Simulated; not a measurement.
**How settings change the result for liquid K2CO3 at 1190 K (180 atoms)**

One fixed geometry of liquid K2CO3 at 1190 K (180 atoms) is solved on a ladder of settings. A setting counts as converged where the r.m.s. difference of forces stays under 1 % of the r.m.s. force.

Main program and level: unnamed code; Kohn-Sham DFT, PBE, PAW (set soft_2), plane waves.

This is a report of a sequence of runs, with most program output left out.

## 1. Set-up

The cell holds 180 atoms: 30 C, 90 O and 60 K. Its edges and angles: a = 15.360 Å, b = 15.360 Å, c = 15.360 Å, α = 90.0°, β = 90.0°, γ = 90.0°. 60 K+, 30 CO3 2- placed at random, at 1.9 g/cm³; overlaps pushed apart, then 10 ps at 1590 K with harmonic planar carbonate ions with charges +1 on C and -1 on O; Joung-Cheatham ions (J. Phys. Chem. B 112, 9020 (2008)); charges of ions scaled by 0.8. Snapshot after 20 ps at 1190 K and fixed volume. The starting density is a measured one.

Limits known from the start: The network of bonds at the start is that of the classical potential that made the cell, and needn't be the one that DFT or experiment would give. Sampling is at Γ alone, for a cell whose shortest periodic width is 15 Å.

## 2. Plane-wave single point

This run is the reference for what follows, at a cutoff of 420 eV.

input.yaml

```yaml
crystal:
  lattice:
    - [15.35959, 0.0, 0.0]
    - [0.0, 15.35959, 0.0]
    - [0.0, 0.0, 15.35959]
  atoms:
    - { symbol: C, position: [0.0363, 0.11596, 0.22584] }
    - { symbol: O, position: [0.04513, 0.06152, 0.29022] }
    - { symbol: O, position: [0.08109, 0.18252, 0.22399] }
    - { symbol: O, position: [0.97462, 0.11086, 0.17786] }
    - { symbol: C, position: [0.13089, 0.91387, 0.75479] }
    - { symbol: O, position: [0.18061, 0.85655, 0.71747] }
    - { symbol: O, position: [0.10562, 0.90995, 0.82521] }
    - { symbol: O, position: [0.09799, 0.98051, 0.71263] }
    - { symbol: C, position: [0.82775, 0.37303, 0.95973] }
    - { symbol: O, position: [0.90411, 0.40868, 0.94061] }
    - { symbol: O, position: [0.7729, 0.37326, 0.9034] }
    - { symbol: O, position: [0.82682, 0.33655, 0.03614] }
    - { symbol: C, position: [0.16987, 0.73762, 0.32258] }
    - { symbol: O, position: [0.14751, 0.7874, 0.26115] }
    - { symbol: O, position: [0.16095, 0.65754, 0.30839] }
    - { symbol: O, position: [0.21921, 0.76389, 0.38167] }
    - { symbol: C, position: [0.69408, 0.21542, 0.64998] }
    - { symbol: O, position: [0.64742, 0.19725, 0.57513] }
    - { symbol: O, position: [0.75222, 0.27682, 0.64686] }
    - { symbol: O, position: [0.6687, 0.18183, 0.71411] }
    - { symbol: C, position: [0.24408, 0.00813, 0.02898] }
    - { symbol: O, position: [0.24936, 0.92685, 0.00817] }
    - { symbol: O, position: [0.28021, 0.06014, 0.96863] }
    - { symbol: O, position: [0.23874, 0.02428, 0.10622] }
    - { symbol: C, position: [0.58189, 0.12359, 0.021] }
    - { symbol: O, position: [0.58054, 0.05047, 0.05114] }
    - { symbol: O, position: [0.50774, 0.15617, 0.02566] }
    - { symbol: O, position: [0.63685, 0.14938, 0.9615] }
    - { symbol: C, position: [0.49976, 0.48516, 0.79069] }
    - { symbol: O, position: [0.56381, 0.50584, 0.74596] }
    - { symbol: O, position: [0.44492, 0.54573, 0.81985] }
    - { symbol: O, position: [0.49308, 0.40936, 0.82226] }
    [... 142 atom lines left out ...]
    - { symbol: K, position: [0.6005, 0.60672, 0.16822] }
    - { symbol: K, position: [0.8848, 0.35183, 0.71404] }
    - { symbol: K, position: [0.96642, 0.68348, 0.24949] }
    - { symbol: K, position: [0.6229, 0.01318, 0.69553] }
    - { symbol: K, position: [0.24036, 0.81389, 0.88732] }
    - { symbol: K, position: [0.63041, 0.05183, 0.21492] }
kpoints:
  mp_grid: { grid: [1, 1, 1] }
hamiltonian:
  xc: pbe
scf:
  occupations: { method: gaussian, width: 0.05 }
output:
  forces: true
  stress: true
  populations: true
  dos:
    method: { smearing: { sigma: 0.15 } }
    de: 0.1
    projected: { site_lists: { C: [C], K: [K], O: [O] } }
  eigenvalues: true
  write_density: true
  write_potential: true
  volumetric_format: npy
```

Started as:

```bash
dft run input.yaml --threads 16 --pin off --max-ram 31232MiB --backend cpu --events-out ev --progress --plain --runs-dir out
```

Run time: 61 s. Hardware: 16 threads of Arm Neoverse V1, shared host; peak memory 6.4 GiB.

The program notes that the exchange-correlation potential is rough where the density is thin.

Numbers from this run:

```yaml
free_energy: -150910.0958 eV
free_energy_per_atom: -838.3894 eV/atom
scf_cycles: 11
pressure: 4.676 GPa
r_m_s_force_component: 2.507 eV/Å
longest_force: 13.17 eV/Å
fermi_energy: 4.385 eV
spacing_of_highest_filled_and_lowest_empty_level: 1.225 eV
spilling_of_the_projection: 0.008632
```

The r.m.s. force component of 2.5 eV/Å and the pressure of 4.7 GPa set the scale for the differences below.

## 3. Cutoff 250 eV

The basis is cut, and this run measures the price in accuracy. It goes from 420 to 250 eV.

input.yaml, the sections that differ from step 2:

```yaml
output:
  forces: true
  stress: true
  populations: true
  dos:
    method: { smearing: { sigma: 0.08 } }
    de: 0.1
    projected: { site_lists: { C: [C], K: [K], O: [O] } }
  eigenvalues: true
basis:
  ecutwfc: "250 eV"
# crystal, kpoints, hamiltonian, scf: as in step 2
```

It took 33 s on 16 threads; peak memory 3.4 GiB; 7.9 min of CPU time.

The program notes that the cutoff lies under the one recommended for these potentials.

Forces differ from the reference by 300 meV/Å r.m.s., 12 % of their size, far over a tolerance of 1 %; the energy by +1094 meV/atom, the pressure by -0.043 GPa and the gap by -0.033 eV. The setting is coarser than the default on purpose.

## 4. Functional r2SCAN (500 eV)

The meta-GGA r2SCAN uses the kinetic energy density as well as the density and its gradient. Besides, the cutoff goes from 420 to 500 eV.

This step: Kohn-Sham DFT, r2SCAN, PAW (set soft_2), plane waves.

input.yaml, as its differences from that of step 3:

```diff
@@ -10,3 +10,3 @@
 hamiltonian:
-  xc: pbe
+  xc: r2scan
 scf:
@@ -22,3 +22 @@
   eigenvalues: true
-basis:
-  ecutwfc: "250 eV"
```

It took 1.7 min on 16 threads; peak memory 13 GiB.

Forces differ from the reference by 233 meV/Å r.m.s., 9.3 % of their size; the pressure by -1.9 GPa and the gap by +0.49 eV. It took 1.7 min and 11 cycles; the reference's time can't be set against it, since the two runs asked for unlike analyses.

## 5. Charge -1 (smearing 0.025 eV, spin polarised)

One electron is added with the atoms held, which probes the frontier levels; spin is allowed. Besides, the occupations change to fermi-dirac smearing of 0.025 eV.

This step: Kohn-Sham DFT, PBE, PAW (set soft_2), plane waves.

input.yaml, the sections that differ from step 4:

```yaml
total_charge: -1
hamiltonian:
  xc: pbe
scf:
  occupations: { method: fermi_dirac, width: 0.025 }
  lower_state_search: "off"
output:
  forces: true
  stress: true
  populations: true
  dos:
    method: { smearing: { sigma: 0.08 } }
    de: 0.1
    projected: { site_lists: { C: [C], K: [K], O: [O] } }
  eigenvalues: true
  write_density: true
  write_potential: true
  volumetric_format: npy
magnetization:
  spin_polarized: true
# crystal, kpoints: as in step 4
```

It took 1.9 min on 16 threads; peak memory 11 GiB.

The program notes that spin was on with no starting moments.

Keys that differ from the reference: magnetization.spin_polarized = true, scf.lower_state_search = "off", scf.occupations.method = "fermi_dirac", scf.occupations.width = 0.025 and total_charge = -1.

Forces differ from the reference by 54 meV/Å r.m.s., 2.1 % of their size. It took 1.9 times the reference's time (shared host, so rough). The two runs also began from different starting densities, which bears on cycles and time. The charged cell sits on a uniform background, and 2 levels, counted over both spins, are partly filled, with a moment of 0.00 μB; smearing, self-interaction or a start without moments can each leave the charge so.

The run gave:

| Item | Value |
| --- | --- |
| free energy | -150905.0940 eV |
| free energy per atom | -838.3616 eV/atom |
| SCF cycles | 20 |
| pressure | 4.63 GPa |
| r.m.s. force component | 2.5 eV/Å |
| longest force | 13.2 eV/Å |
| Fermi energy | 5.053 eV |
| levels partly filled by over 2 per cent | 2 |
| spilling of the projection | 0.00868 |

Length of the force by element:

```
element  coordination  atoms  mean length of the force (eV/Å)  spread  least  most
      C           all     30                             5.51    2.66   1.59  11.3
      K           all     60                            0.661   0.303  0.239  1.69
      O           all     90                             4.14    2.75   0.51  13.2
```

Löwdin charges by element (they lack the spilled electrons, 0.058 e an atom on average):

```
element  coordination  atoms  mean charge (e)  spread   least    most
      C           all     30            0.652  0.0261   0.583   0.694
      K           all     60            0.835  0.0131   0.786   0.867
      O           all     90           -0.669  0.0485  -0.773  -0.553
```

States in the cell by windows of 1 eV, zero at the Fermi level; the larger projections on atomic orbitals stand beside the total:

```
from (eV)  to (eV)  total up  total down    O p   K s   C p    K p
      -18      -17       1.0         1.0    0.0   0.0   0.0    2.0
      -17      -16      29.2        29.2    0.3   0.2   0.1   57.8
      -16      -15     107.8       107.8    1.8   0.6   0.3  212.5
      -15      -14      42.0        42.0    0.9   0.2   0.1   82.5
      -14      -11       0.0         0.0    0.0   0.0   0.0    0.0
      -11      -10       4.4         4.4    4.8   0.3   0.1    0.1
      -10       -9      24.4        24.4   27.4   1.3   1.2    0.6
       -9       -8      61.0        61.0   75.5   1.3  28.8    1.2
       -8       -7      30.2        30.2   39.6   0.5  10.2    0.4
       -7       -6       0.0         0.0    0.0   0.0   0.0    0.0
       -6       -5       1.2         1.2    2.3   0.0   0.0    0.0
       -5       -4      59.1        59.1  112.8   2.2   0.3    0.6
       -4       -3      55.9        55.9  107.6   1.4   0.3    0.4
       -3       -2      22.9        22.9   44.6   0.2   0.0    0.1
       -2       -1      10.8        10.8   21.1   0.1   0.0    0.0
       -1        0       0.6         0.6    0.1   0.9   0.0    0.0
        0        1       7.7         7.7    1.9   9.2   1.2    0.1
        1        2      16.0        16.0    2.9  19.3   2.2    0.2
        2        3      32.9        32.9    6.8  23.3   6.6    0.2
        3        4      54.3        54.3    9.7  19.5  10.2    0.1
```

The curve was stored every 0.10 eV, coarse against its broadening of 0.08 eV, so these counts are rough.

Between -26 and -18 eV lie 180 more states.

The stored curve holds about 1081 of the 1201 electrons; the rest, give or take the few that broadening carries across the Fermi level, lie in deeper levels below its range.

The levels nearest the highest filled one (over half full), pooled over k-points and spins:

```
level less the highest filled one (eV)  occupation
                                -0.114           1
                                -0.114           1
                                -0.103           1
                                -0.103           1
                                     0           1
                                     0           1
                                  1.39         0.5
                                  1.39         0.5
                                  1.67           0
                                  1.67           0
                                  1.88           0
                                  1.88           0
```

Valence density in the ab plane at fractional z = 0.021, with atoms of C and O and K within 0.2 Å of it. It is the smooth field of the valence electrons, not physical close to the nuclei.

Ten steps, logarithmic in the rise over the least value, from '0' (0.0 e/Å³) to '9' (6.1 e/Å³), each cell a mean:
```
2221000246876310000011112211111112221112332
1110000247997410001356652100000112332123432
0000000135775310002588874100000001221112221
0000000011221100001467763100000000011355531
1001123321000000000123220011221000013688863
1234467874100000000000000246874210012578752
3566779984200000000000001369996433321233322
3566655542100000010000001246777678752100011
2333321111000012332100001245777678752100111
4211000000000023443110001368986433321014666
6310000011110012222111000246764210000136898
5200001256653111111222100012221000000025787
1000002479985212211222100000000000000012333
0000013578763211211111000122100000122122110
0000024677531111110000001344310013465422110
1000023565421001110000001233210124799732111
2100012232110000000000000011000014687531233
2100011211000000000000000000000001233211233
2100246664100000000123431111100000000001122
3211478986310000001368975444321000112111244
3211367875211100001379987765421001345432244
1100023332334320000235567764311001345531112
0000000124565421000011358874211000122210000
1111000246776420000001246653212111100001111
```
Columns run along a (15.4 Å), rows up along b (15.4 Å). Atoms in or near the plane, at fractional coordinates: C at (0.24, 0.01), O at (0.25, 0.93), C at (0.58, 0.12), O at (0.51, 0.16), C at (0.70, 0.66), O at (0.66, 0.73), C at (0.20, 0.39), O at (0.23, 0.47), C at (0.08, 0.71), O at (0.16, 0.73), K at (0.17, 0.17).

Electrostatic potential energy in the ab plane at fractional z = 0.021, with atoms of C and O and K within 0.2 Å of it. With pseudopotentials it is smooth inside the atoms' cores, unlike the true potential.

Ten even steps from '0' (-40 eV) to '9' (9 eV), each cell a mean:
```
9888999985126999999888899999999999999999999
9988999994004999998764468999999999999999999
9999999998558999998610027899999999999999999
9999999999999999998742258999999999999866688
8999999999999999999888889999999999998510158
8877774369999999999999999996569999998621368
8720131039999999999999999972016899999888889
9731277899999999999999999997400353589999999
9988899999999999999999999997411353589999889
7899999999999999999999999982017999999987545
4789999999999999999999999997579999999984000
6889999997689999999999999999999999999986312
8999999950049998889999999999999999999999888
9999998631479988889999999888899999999999999
9999997100589988888999988777889999877999999
9999998645899988888999988877889999401699999
8899999999999999899999999988999999744899888
8899999999999999999999999999999999999999888
9999875457899999999999999999999999999999999
9999730004899999999973257789999999888899999
9999852136899999999961010027999998876789999
9999988888999999999998861038999998876689999
9999999987567999999999983259999999888899999
9988999872004899999999997789999999999999999
```
Columns run along a (15.4 Å; values clipped at the 3rd and 97th percentile), rows up along b (15.4 Å). Atoms in or near the plane, at fractional coordinates: C at (0.24, 0.01), O at (0.25, 0.93), C at (0.58, 0.12), O at (0.51, 0.16), C at (0.70, 0.66), O at (0.66, 0.73), C at (0.20, 0.39), O at (0.23, 0.47), C at (0.08, 0.71), O at (0.16, 0.73), K at (0.17, 0.17).

## 6. Support functions medium

The cell is solved in localised support functions. Besides, the program derives a nominal cutoff of 464 eV for this run, against the reference's 420.

This step: Kohn-Sham DFT, PBE, PAW (set soft_2), localised support functions (medium).

input.yaml, the sections that differ from step 5:

```yaml
scf:
  occupations: { method: gaussian, width: 0.05 }
  eigensolver: { kind: { support_functions: { accuracy: medium } } }
  mixing: { beta: 0.4 }
  max_iter: 150
output:
  forces: true
  stress: true
  populations: true
  dos:
    method: { smearing: { sigma: 0.15 } }
    de: 0.1
    projected: { site_lists: { C: [C], K: [K], O: [O] } }
  eigenvalues: true
# crystal, kpoints, hamiltonian: as in step 5
# total_charge: removed
# magnetization: removed
```

Wall time 2.6 min (16 threads); peak memory 8.1 GiB.

The program notes that the band table was not solved further than the SCF left it and it switched symmetry off.

Keys that differ from the reference: support_functions.accuracy = "medium", scf.max_iter = 150 and scf.mixing.beta = 0.4.

Forces differ from the reference by 6.4 meV/Å r.m.s., 0.25 % of their size, well within a tolerance of 1 %; the energy by -4.9 meV/atom. It took 2.6 min and 19 cycles; the reference's time can't be set against it, since the two runs asked for unlike analyses. The two runs also began from different starting densities, which bears on cycles and time.

## 7. Spin polarised

Spin is switched on, but no starting moments are typed.

This step: Kohn-Sham DFT, PBE, PAW (set soft_2), plane waves.

input.yaml, the sections that differ from step 6:

```yaml
scf:
  occupations: { method: gaussian, width: 0.05 }
  lower_state_search: "off"
magnetization:
  spin_polarized: true
# crystal, kpoints, hamiltonian, output: as in step 6
```

Wall time 100 s (16 threads); peak memory 10 GiB.

Keys that differ from the reference: magnetization.spin_polarized = true and scf.lower_state_search = "off".

Forces differ from the reference by 0.011 meV/Å r.m.s., 4.0e-4 % of their size. It took 100 s and 17 cycles; the reference's time can't be set against it, since the two runs asked for unlike analyses. The run ended on the unpolarised solution; from a start without moments that doesn't show that none is preferred.

The run gave:

* free energy: -150910.0958 eV
* free energy per atom: -838.3894 eV/atom
* SCF cycles: 17
* pressure: 4.676 GPa
* r.m.s. force component: 2.507 eV/Å
* longest force: 13.17 eV/Å
* Fermi energy: 4.385 eV
* gap (highest filled to lowest empty level): 1.225 eV
* spilling of the projection: 0.008632

Length of the force by element:

```
element  coordination  atoms  mean length of the force (eV/Å)  spread  least  most
      C           all     30                             5.54    2.67   1.59  11.3
      K           all     60                            0.670   0.304  0.215  1.73
      O           all     90                             4.14    2.76  0.506  13.2
```

Löwdin charges by element (they lack the spilled electrons, 0.058 e an atom on average):

```
element  coordination  atoms  mean charge (e)  spread   least    most
      C           all     30            0.653  0.0254   0.582   0.695
      K           all     60            0.847  0.0144   0.824   0.902
      O           all     90           -0.667  0.0487  -0.773  -0.553
```

Density of states as counts of states in windows of 1 eV (from the Fermi level), total and the larger projections:

```
from (eV)  to (eV)  total up  total down    O p   K s   C p    K p
      -18      -17       0.0         0.0    0.0   0.0   0.0    0.1
      -17      -16       6.1         6.1    0.1   0.0   0.0   12.2
      -16      -15      53.3        53.3    0.6   0.3   0.1  105.4
      -15      -14     105.7       105.7    1.9   0.6   0.4  208.0
      -14      -13      14.8        14.8    0.3   0.1   0.1   29.1
      -13      -10       0.0         0.0    0.0   0.0   0.0    0.0
      -10       -9      12.2        12.2   13.4   0.7   0.2    0.3
       -9       -8      23.4        23.4   26.9   1.1   3.8    0.6
       -8       -7      72.0        72.0   90.6   1.4  32.3    1.3
       -7       -6      12.5        12.5   16.3   0.2   4.0    0.2
       -6       -5       0.0         0.0    0.0   0.0   0.0    0.0
       -5       -4      12.3        12.3   23.5   0.6   0.1    0.1
       -4       -3      74.7        74.7  143.0   2.4   0.4    0.6
       -3       -2      34.7        34.7   66.9   0.7   0.2    0.2
       -2       -1      23.0        23.0   44.8   0.2   0.0    0.1
       -1        0       5.2         5.2   10.2   0.0   0.0    0.0
        0        1       2.1         2.1    0.7   2.2   0.5    0.0
        1        2       9.8         9.8    1.8  12.7   1.1    0.2
        2        3      20.4        20.4    4.0  21.2   3.3    0.2
        3        4      39.8        39.8    8.0  23.1   8.1    0.2
        4        5      59.6        59.6    9.1  17.0   9.8    0.1
```

Between -26 and -18 eV lie 180 more states.

The stored curve holds about 1080 of the 1200 electrons; the rest, give or take the few that broadening carries across the Fermi level, lie in deeper levels below its range.

The levels nearest the highest filled one (over half full), pooled over k-points and spins:

```
level less the highest filled one (eV)  occupation
                                 -0.11           1
                                 -0.11           1
                               -0.0928           1
                               -0.0928           1
                                     0           1
                                     0           1
                                  1.23           0
                                  1.23           0
                                  1.40           0
                                  1.40           0
                                  1.75           0
                                  1.75           0
```

[end of part 1 of 2]

[Logs are printed without paths, hosts, clocks, repeated set-up lines and the standing remarks that a program may print on its own settings, such as how far it seeks lower states.]

[Hosts, paths, dates, database ids (printed as entryN), source tags and the programs' standing remarks are cut or masked in the printed files.]
